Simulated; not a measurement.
# Quasiparticle gap of FeSi2 (Cmce), part 2 of 2

Aim: the quasiparticle gap of FeSi2 (Cmce), starting from r2SCAN.

r2SCAN, then G0W0 on it, plane waves, PAW. Known limits of the many-body steps: finite bands, screening cutoff and k mesh; no spin-orbit coupling in G0W0; no spin polarisation; screening cutoff under 40 eV in some runs.

So far. Step 2 (Bands along the symmetry lines): Over mesh and path the gap is 0.946 eV, from k = (0.500, 0.500, 0.000) to k = (0.000, 0.000, 0.350). The least direct gap found is 1.024 eV, at k = (0.500, 0.500, 0.000). On the 4×4×4 mesh alone the same run gives 0.950 eV, so that mesh misses an edge of r2SCAN: 0.950 − 0.946 = +0.004 eV. The pressure in this cell is -6 GPa; the cell is kept.

In doubt: one-shot GW on d or f shells is unsure (step 3), so the values of those runs are not to be relied on; masses and optical values from hybrid runs of this build are listed as unsure (in some of the runs), which bears on the screening that GW takes from such a start.

## (3) G0W0 on the 2×2×2 mesh

G0W0 replaces the xc potential by a self-energy built once from the orbitals of the start. Levels are corrected in the window of bands that the input names, at points of the mesh.

This step: G0W0 on r2SCAN, plane waves, PAW.

The input, input.yaml:

```yaml
crystal:
  lattice:
    - [4.9315, -3.8955, 0.0]
    - [4.9315, 3.8955, 0.0]
    - [0.0, 0.0, 7.833]
  atoms:
    - { symbol: Fe, position: [0.1914, 0.8086, 0.1851] }
    - { symbol: Fe, position: [0.3086, 0.6914, 0.6851] }
    - { symbol: Fe, position: [0.8086, 0.1914, 0.8149] }
    - { symbol: Fe, position: [0.6914, 0.3086, 0.3149] }
    - { symbol: Fe, position: [0.2146, 0.2146, 0.0] }
    - { symbol: Fe, position: [0.2854, 0.2854, 0.5] }
    - { symbol: Fe, position: [0.7854, 0.7854, 0.0] }
    - { symbol: Fe, position: [0.7146, 0.7146, 0.5] }
    - { symbol: Si, position: [0.3277, 0.4177, 0.2261] }
    - { symbol: Si, position: [0.1723, 0.0823, 0.7261] }
    - { symbol: Si, position: [0.4177, 0.3277, 0.7739] }
    - { symbol: Si, position: [0.0823, 0.1723, 0.2739] }
    - { symbol: Si, position: [0.6723, 0.5823, 0.7739] }
    - { symbol: Si, position: [0.8277, 0.9177, 0.2739] }
    - { symbol: Si, position: [0.5823, 0.6723, 0.2261] }
    - { symbol: Si, position: [0.9177, 0.8277, 0.7261] }
    - { symbol: Si, position: [0.8536, 0.4028, 0.0512] }
    - { symbol: Si, position: [0.6464, 0.0972, 0.5512] }
    - { symbol: Si, position: [0.4028, 0.8536, 0.9488] }
    - { symbol: Si, position: [0.0972, 0.6464, 0.4488] }
    - { symbol: Si, position: [0.1464, 0.5972, 0.9488] }
    - { symbol: Si, position: [0.3536, 0.9028, 0.4488] }
    - { symbol: Si, position: [0.5972, 0.1464, 0.0512] }
    - { symbol: Si, position: [0.9028, 0.3536, 0.5512] }
kpoints:
  mp_grid: { grid: [2, 2, 2] }
hamiltonian:
  xc: r2scan
scf:
  occupations: { method: fixed }
gw:
  n_empty_bands: 898
  ecut_chi: 120.0
  qp_bands: [v4, c4]
  qp_kpoints: band_edges
  screening: { model: contour_deformation }
```

On the command line:

```
dft run input.yaml --threads 24 --pin off --max-ram 82944MiB --backend cuda --events-out ev --progress --plain --runs-dir out --devices 1 --max-vram 78GiB
```

Numbers of over 12 decimals in the logs are rounded to 6 here.

Output:

```text
GPUs: using 1 of 1 available (devices: 1).
[...]
Crystal: 24 atoms, lattice volume = 300.954 Å³
Basis set: ecut = 500 eV, 7647 PW (Γ), exchange–correlation on 192×192×240 points (64 copies of the dense FFT grid, shifted against one another)
Bands: 120, of which v1, the nominal top of the filled ones, is band 96 counted from 1 (95 counted from 0)
Symmetry: 8 space group operations
[...]
k-points: 6 of 8
[...]
SCF iter   1: F=—  HF=-46118.077909 eV  |F-HF|=—  |Δ(HF+E_count)|=         —  Δρ=1.19e-2  dr2=1.96e-1  dr2_τ=7.04e-1  ethr=1.77e-3  ⟨swp⟩=4.5  Hψ=2566  notcnv=0  defer=116
[...]
SCF iter   6: F=—  HF=-46118.832433 eV  |F-HF|=—  |Δ(HF+E_count)|=   9.59e-4  Δρ=6.83e-4  dr2=1.10e-3  dr2_τ=7.87e-5  ethr=9.82e-6  ⟨swp⟩=2.3  Hψ=1059  notcnv=0  defer=132
[...]
SCF iter   9: F=—  HF=-46118.832644 eV  |F-HF|=—  |Δ(HF+E_count)|=   2.27e-6  Δρ=4.77e-5  dr2=5.45e-6  dr2_τ=4.02e-8  ethr=3.10e-8  ⟨swp⟩=2.0  Hψ=834  notcnv=0  defer=105
[...]
SCF iter  11: F=-46118.832644 eV  HF=-46118.832644 eV  |F-HF|=2.77e-9  |Δ(HF+E_count)|=   4.65e-8  Δρ=1.90e-6  dr2=1.36e-8  dr2_τ=4.65e-10  ethr=5.21e-11  ⟨swp⟩=13.2  Hψ=3437  notcnv=0
SCF 1 converged in 11 iterations: F = -46118.832644 eV  dr2 = 1.36e-8
[...]
NSCF: frozen V_eff on 6 k-points
[...]
SCF converged after 11 iterations
[...]
--- G₀W₀: contour deformation, 7 samples at zero and on the imaginary axis and 1 off it, 8 q-points, 898 empty bands' worth ---
  eigenvalues of the whole cell's RPA ε∞ on this k-mesh (on a slab, of 1 + 4πα/V) = 20.8380, 21.5807, 21.7006; static W/v taken at q = 0 is 0.046874
  band pass: the eigensolver left bands unlocked in 1 slot; of largest residual, k=5: 1 band unlocked, the lowest band 998 (counted from 1), max residual 8.20e-5 eV over all its bands; `*` marks the rows of those k-points, and any row can be off: every row's sums read bands of every k-point
  gw.qp_kpoints: band_edges: 6 of 6 stored k-points solved, in 1 pass; an edge of the gap read off the rows below is read off those points alone
    ik  band        ε_KS         Σx   Σc(E_QP)       V_xc       Z   E_QP_lin       E_QP  E_QP is
     0    93     12.6306   -29.7042     3.7423   -26.6987  0.6792    13.3562    13.3675  root
     0    94     12.8430   -32.4273     5.1349   -28.1165  0.6709    13.6514    13.6670  root
     0    95     12.8806   -30.7777     4.2396   -27.2954  0.6801    13.6264    13.6379  root
     0    96     13.0286   -24.0787     1.9514   -22.5941  0.7224    13.4925    13.4953  root
     0    97     14.2704   -23.1140    -3.6201   -27.5509  0.6939    15.1026    15.0871  root
     0    98     14.3514   -25.6066    -3.5590   -30.0976  0.6790    15.3084    15.2834  root
     0    99     14.4260   -22.7584    -3.1798   -26.7300  0.6975    15.2318    15.2177  root
     0   100     14.4865   -17.4080    -3.7023   -21.6165  0.7257    14.9979    14.9927  root
     1    93     12.8729   -30.6565     4.1322   -27.2786  0.6796    13.6160    13.6273  root
     1    94     12.8729   -30.6565     4.1322   -27.2786  0.6796    13.6160    13.6273  root
     1    95     13.0526   -28.7749     3.4007   -26.0621  0.6965    13.7326    13.7405  root
     1    96     13.0526   -28.7749     3.4007   -26.0621  0.6965    13.7326    13.7405  root
     1    97     14.2390   -23.7909    -3.3488   -27.9851  0.6917    15.1003    15.0843  root
     1    98     14.2390   -23.7909    -3.3488   -27.9851  0.6917    15.1003    15.0843  root
     1    99     14.6750   -21.8240    -3.1289   -25.6866  0.7061    15.4210    15.4086  root
     1   100     14.6750   -21.8240    -3.1289   -25.6866  0.7061    15.4210    15.4086  root
     2    93     12.7874   -30.2594     4.3185   -26.6714  0.6801    13.5063    13.5179  root
     2    94     12.7874   -30.2594     4.3185   -26.6714  0.6801    13.5063    13.5179  root
     2    95     12.9136   -26.0692     2.8648   -23.7509  0.7078    13.4551    13.4601  root
     2    96     12.9136   -26.0692     2.8648   -23.7509  0.7078    13.4551    13.4601  root
     2    97     14.3852   -23.6169    -3.4670   -27.9153  0.6916    15.2342    15.2165  root
     2    98     14.3852   -23.6169    -3.4670   -27.9153  0.6916    15.2342    15.2165  root
     2    99     14.4182   -22.8764    -3.1248   -26.7850  0.6988    15.2156    15.2020  root
     2   100     14.4182   -22.8764    -3.1248   -26.7850  0.6988    15.2156    15.2020  root
     3    93     12.7492   -31.2278     4.2912   -27.7309  0.6750    13.5300    13.5435  root
     3    94     12.7492   -31.2278     4.2912   -27.7309  0.6750    13.5300    13.5435  root
     3    95     12.8920   -30.3249     4.2914   -26.7694  0.6816    13.6168    13.6279  root
     3    96     12.8920   -30.3249     4.2914   -26.7694  0.6816    13.6168    13.6279  root
     3    97     14.4990   -23.2937    -3.1718   -27.2651  0.6949    15.3146    15.2987  root
     3    98     14.4990   -23.2937    -3.1718   -27.2651  0.6949    15.3146    15.2987  root
     3    99     14.5504   -23.9949    -3.1106   -27.9435  0.6957    15.4051    15.3884  root
     3   100     14.5504   -23.9949    -3.1106   -27.9435  0.6957    15.4051    15.3884  root
     4    93     12.7168   -32.9866     5.1853   -28.6553  0.6632    13.5530    13.5708  root
     4    94     12.8859   -34.6086     5.4364   -30.0948  0.6587    13.7889    13.8085  root
     4    95     12.9749   -22.2436     1.7892   -20.7926  0.7333    13.3116    13.3131  root
     4    96     13.2722   -17.2055     1.5624   -15.6555  0.7631    13.2846    13.2846  root
     4    97     14.2960   -24.8290    -3.5215   -29.2392  0.6839    15.2052    15.1847  root
     4    98     14.4902   -22.0555    -3.6154   -26.4162  0.7012    15.2489    15.2355  root
     4    99     14.5649   -22.8002    -3.1763   -26.7510  0.6992    15.3534    15.3394  root
     4   100     14.6733   -22.7863    -3.3945   -26.9574  0.6967    15.4666    15.4500  root
     5    93     12.7116   -23.8194     1.9532   -22.3141  0.7207    13.1566    13.1596  root *
     5    94     12.7116   -23.8194     1.9532   -22.3141  0.7207    13.1566    13.1596  root *
     5    95     12.8700   -33.7068     5.3630   -29.2276  0.6630    13.7355    13.7537  root *
     5    96     12.8700   -33.7068     5.3630   -29.2276  0.6630    13.7355    13.7537  root *
     5    97     14.3639   -23.4565    -3.5523   -27.8330  0.6904    15.2054    15.1881  root *
     5    98     14.3639   -23.4565    -3.5523   -27.8330  0.6904    15.2054    15.1881  root *
     5    99     14.5163   -22.9902    -3.0326   -26.8031  0.7009    15.3099    15.2965  root *
     5   100     14.5163   -22.9902    -3.0326   -26.8031  0.7009    15.3099    15.2965  root *
```

Run time: 12 s. Hardware: 1 × NVIDIA GB200 (shared by 2 runs) with 24 threads of Arm Neoverse V2, shared host; peak memory 3.7 GiB.

Numbers from this step:

* bands summed: 994
* RPA ε∞ on this mesh (eigenvalues): 20.84, 21.58, 21.70
* plane waves in the screening matrix: 887
* q-points in the mesh: 8
* G0W0 gap over the corrected points: 1.184 eV
* k of the valence top: -0.5, -0.5, 0
* k of the conduction bottom: 0, 0, 0
* starting gap on the mesh: 0.9668 eV
* Z at the valence top: 0.6587
* Z at the conduction bottom: 0.7257
* least direct G0W0 gap over the corrected points: 1.326 eV

Over all 6 irreducible mesh points the G0W0 gap is 1.184 eV, from k = (-0.500, -0.500, 0.000) to k = Γ. The r2SCAN gap of this run on the mesh is 0.967 eV. Other states bound it: the two that bound the G0W0 gap lie 1.601 eV apart in r2SCAN, so state for state the correction is 1.184 − 1.601 = −0.417 eV, while gap against gap it is 1.184 − 0.967 = +0.217 eV. The start of this run differs from the step before in mesh (4×4×4 and 2×2×2). The program's warnings for this run: eigensolver not converged.

Labels follow the order of the start: v1 is the top filled band, c1 the lowest empty one; levels that stay degenerate share a row, the window can cut a multiplet, doubted levels are not marked in this list, bands outside the window were not corrected, and the list may be a part of the corrected levels. Levels before and after the correction, in eV, zero at the valence-band top of each column:

|  | conduction bottom | valence top |
| --- | --- | --- |
| Kohn-Sham | 0.97 | 0.00 |
| G0W0 | 1.18 | 0.00 |

```csv
,level,occupation,energy (eV)
Kohn-Sham,Γ v3,2,-0.429
Kohn-Sham,Γ v2,2,-0.392
Kohn-Sham,Γ v1,2,-0.244
Kohn-Sham,Γ c1,0,0.998
Kohn-Sham,Γ c2,0,1.079
Kohn-Sham,Γ c3,0,1.154
Kohn-Sham,(-0.5 -0.5 0) v3,2,-0.386
Kohn-Sham,(-0.5 -0.5 0) v2,2,-0.297
Kohn-Sham,(-0.5 -0.5 0) v1,2,0.000
Kohn-Sham,(-0.5 -0.5 0) c1,0,1.024
Kohn-Sham,(-0.5 -0.5 0) c2,0,1.218
Kohn-Sham,(-0.5 -0.5 0) c3,0,1.293
G0W0,Γ v3,2,-0.142
G0W0,Γ v2,2,-0.171
G0W0,Γ v1,2,-0.313
G0W0,Γ c1,0,1.279
G0W0,Γ c2,0,1.475
G0W0,Γ c3,0,1.409
G0W0,(-0.5 -0.5 0) v3,2,0.000
G0W0,(-0.5 -0.5 0) v2,2,-0.495
G0W0,(-0.5 -0.5 0) v1,2,-0.524
G0W0,(-0.5 -0.5 0) c1,0,1.376
G0W0,(-0.5 -0.5 0) c2,0,1.427
G0W0,(-0.5 -0.5 0) c3,0,1.531
```

The parts of the quasiparticle energy for the two states that bound the G0W0 gap, in eV on the run's own scale (QP = start + Σx + Σc − Vxc, with Σc at the quasiparticle energy):

```csv
edge,k,band,start,Σx,Σc,Vxc,Z,QP
valence top,"(-0.500, -0.500, 0.000)",94,12.886,−34.609,5.436,−30.095,0.659,13.809
conduction bottom,Γ,100,14.486,−17.408,−3.702,−21.616,0.726,14.993
```

## (4) Side by side

Each gap is the least one over the points named; times are wall times on shared hosts, not benchmarks. A G0W0 time includes the run's own self-consistent start. Rows marked * are further runs, not shown as steps, whose inputs differ from the G0W0 step on the same start in the columns given; solver thresholds can differ too. Symmetry makes (0.500, 0.500, 0.000) and (-0.500, -0.500, 0.000) one point.

```
       level   mesh       files, cutoff   bands summed, screening                         points  gap (eV)              valence top       conduction bottom  least direct gap (eV)   time
      r2SCAN  4×4×4  soft_2 PAW, 500 eV                         -                  mesh and path     0.946    (0.500, 0.500, 0.000)   (0.000, 0.000, 0.350)                  1.024    5 s
G0W0@r2SCAN*  2×2×2  soft_2 PAW, 500 eV                243, 36 eV  all 6 irreducible mesh points     1.557   (0.000, 0.000, -0.500)  (0.000, 0.000, -0.500)                  1.557  4.1 s
G0W0@r2SCAN*  2×2×2  soft_2 PAW, 500 eV                513, 72 eV  all 6 irreducible mesh points     1.302  (-0.500, -0.500, 0.000)                       Γ                  1.398  5.8 s
 G0W0@r2SCAN  2×2×2  soft_2 PAW, 500 eV               994, 120 eV  all 6 irreducible mesh points     1.184  (-0.500, -0.500, 0.000)                       Γ                  1.326   12 s
G0W0@r2SCAN*  2×2×2  soft_2 PAW, 500 eV  513, 72 eV, plasmon pole  all 6 irreducible mesh points     1.278  (-0.500, -0.500, 0.000)                       Γ                  1.425  5.9 s
```

## (5) Summary of results

```json
{
  "r2SCAN gap over mesh and path": "0.946 eV, from k = (0.500, 0.500, 0.000) to k = (0.000, 0.000, 0.350)",
  "G0W0@r2SCAN gap over all 6 irreducible mesh points": "1.184 eV, from k = (-0.500, -0.500, 0.000) to k = Γ",
  "GW settings": "2×2×2 mesh, 898 empty bands, screening to 120 eV",
  "known limits": "finite bands, screening cutoff and k mesh; no spin-orbit coupling in G0W0; no spin polarisation; screening cutoff under 40 eV in some runs"
}
```

What this shows: Over all 6 irreducible mesh points the G0W0 gap is 1.184 eV, from k = (-0.500, -0.500, 0.000) to k = Γ. The r2SCAN gap of this run on the mesh is 0.967 eV. Other states bound it: the two that bound the G0W0 gap lie 1.601 eV apart in r2SCAN, so state for state the correction is 1.184 − 1.601 = −0.417 eV, while gap against gap it is 1.184 − 0.967 = +0.217 eV. The valence state moves by 13.809 − 12.886 = +0.923 eV and the conduction state by 14.993 − 14.486 = +0.507 eV, on the run's own scale; how far single levels stand from their limit in bands is not shown. Over mesh and path, r2SCAN puts the conduction bottom at k = (0.000, 0.000, 0.350), where no G0W0 correction was computed. The G0W0 gap over the whole zone is therefore not known from this run; at its settings it can only be equal to or under the 1.184 eV found, and no correction is carried over from another point. For the start itself the gap is 0.946 eV over mesh and path and 0.967 eV on the mesh of the G0W0 run, in runs that differ in mesh (4×4×4 and 2×2×2). From 243 bands and 36 eV to 994 bands and 120 eV the gap moves by 1.184 − 1.557 = −0.373 eV (rung by rung 1.557, 1.302, 1.184 eV); bands and screening cutoff rise together, so their parts are not told apart. The states that bound the gap change along the series, so no limit is drawn and it is not known. With the plasmon pole model in place of the contour deformation model and all else as in the G0W0@r2SCAN row with 513 bands, the gap differs by 1.278 − 1.302 = −0.024 eV. G0W0 on other starts in this series, not shown as steps and not all at these settings: 1.819 eV on HSE06 (2×2×2, soft_2 PAW, 513 bands, 72 eV) and 1.124 eV on LDA (2×2×2, soft_2 PAW, 513 bands, 72 eV). For the G0W0 step: the program's warnings for this run: eigensolver not converged. The G0W0 runs are scalar-relativistic. The runs have no spin polarisation, and the cell holds Fe; whether a magnetic state lies lower is not shown here. Where d states form a band edge, one-shot GW is known to depend on its start; the orbital character of the edges was not analysed here. No pair of G0W0 runs that differ in the mesh alone is shown (2×2×2 is a supercell whose nearest images lie 13 Å apart), so the error from the mesh is not known here. G0W0@r2SCAN runs of this series with other atomic data on the same mesh, not shown as steps, give 1.305 eV (hard PAW, 1060 eV, 513 bands, screening to 72 eV; the table's row with the same empty bands and screening cutoff has 1.302 eV); where bands and cutoffs differ too, the part of the files is not isolated. A screening cutoff under 40 eV is crude: G0W0@r2SCAN with 243 bands at 36 eV.

[Paths, hosts, dates, memory and timing lines, banners, echoed tables and standing remarks are left out of the program output.]

[Logs are printed without paths, hosts, clocks, repeated set-up lines and the standing remarks that a program may print on its own settings, such as how far it seeks lower states.]

[Runs of the session that timed out or met a known fault of the program may be left out.]

[Cells called generated may have been cut or substituted from an entry of the Crystallography Open Database or the Materials Project.]

[Hosts, paths, dates, database ids (printed as entryN), source tags and the programs' standing remarks are cut or masked in the printed files.]

[Where an RPA ε∞ is given, it is that of the G0W0 mesh and is not shown converged in it. Names of k-points follow the symmetry that the program found, which can be lower than the space group named. Band edges on a path are those of the sampled points; other points can move an edge, and change direct to indirect where valleys lie close.]

[Hybrid gaps are those of their k-mesh and are not shown converged in it.]
